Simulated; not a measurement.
# TaN (P-62m): stress along the axis against strain, fitted and tested on a withheld row

System: TaN (P-62m), 3 N and 3 Ta in the cell. From the study “TaN (P-62m) under uniaxial strain along c”.

Method: DFT PBEsol, scalar-relativistic, plane waves, PAW; PAW set soft_1. Settings shared by all rows: cutoff 420 eV, 9×9×12 k-mesh. Spin-orbit coupling is left out, which can matter for the heavy elements here. The PAW files were made for PBE; the program adapts parts of them to the functional of the run, but their partial waves stay those of PBE, an approximation that was not tested in this session. Only the zone centre was solved, so an instability at another wavevector cannot show here.

Stress is positive in compression; energies are extrapolated to zero smearing, and E0 is that at rest; the edges not held and the atoms are relaxed in each cell; all runs use 9×9×12 k points and Methfessel-Paxton smearing of 0.2 eV.

Results; the value marked ? is withheld:

```
strain (%)  stress along the axis (GPa)
        -4                        28.05
        -3                        20.37
        -2                        13.12
        -1                            ?
         0                        -0.01
         1                        -5.96
         2                       -11.64
         3                       -17.08
         4                       -22.23
```

**Question.** Fit the rows given and predict the stress along the axis at strain = -1 %.

**Law.** Hooke's law makes the stress proportional to the strain at first, and higher-order elasticity bends the line, so a cubic is fitted; stress is positive in compression. In symbols, σ = c0 + c1 x + c2 x² + c3 x³, x in %, with stress along the axis in GPa.

**Fit.** Least squares on 8 rows gives c0 = 0.013072, c1 = -6.1666, c2 = 0.18118 and c3 = -0.0075211.

```
strain (%)  computed      fit  computed − fit
        -4     28.05   28.060          -0.010
        -3     20.37   20.347           0.023
        -2     13.12   13.131          -0.011
         0     -0.01    0.013          -0.023
         1     -5.96   -5.980           0.020
         2    -11.64  -11.656           0.016
         3    -17.08  -17.059          -0.021
         4    -22.23  -22.236           0.006
```

The slope at zero strain gives a Young’s modulus of −100 c1 = 617 GPa along c.

**Prediction.** At strain = -1 % the law predicts 6.368 GPa. The computed value is 6.32 GPa, 0.048 below the prediction (0.8 % of it). The row lies between fitted rows, so this is an interpolation. The miss is 2.8 times the rms residual of the fit, 0.017.

Measured cost of this study's runs, whether or not they are used above (PBEsol, TaN, 6 atoms, k-mesh 9×9×12, cutoff 420 eV), all on 8 threads of Arm Neoverse V2, shared host:

| run | runs | wall time |
| --- | --- | --- |
| cell relaxation | 10 | 8.7 to 31 s each |
| DFPT phonons | 9 | 63 to 67 s each |

[Logs are printed without paths, hosts, clocks, repeated set-up lines and the standing remarks that a program may print on its own settings, such as how far it seeks lower states.]

[Hosts, paths, dates, database ids (printed as entryN), source tags and the programs' standing remarks are cut or masked in the printed files.]
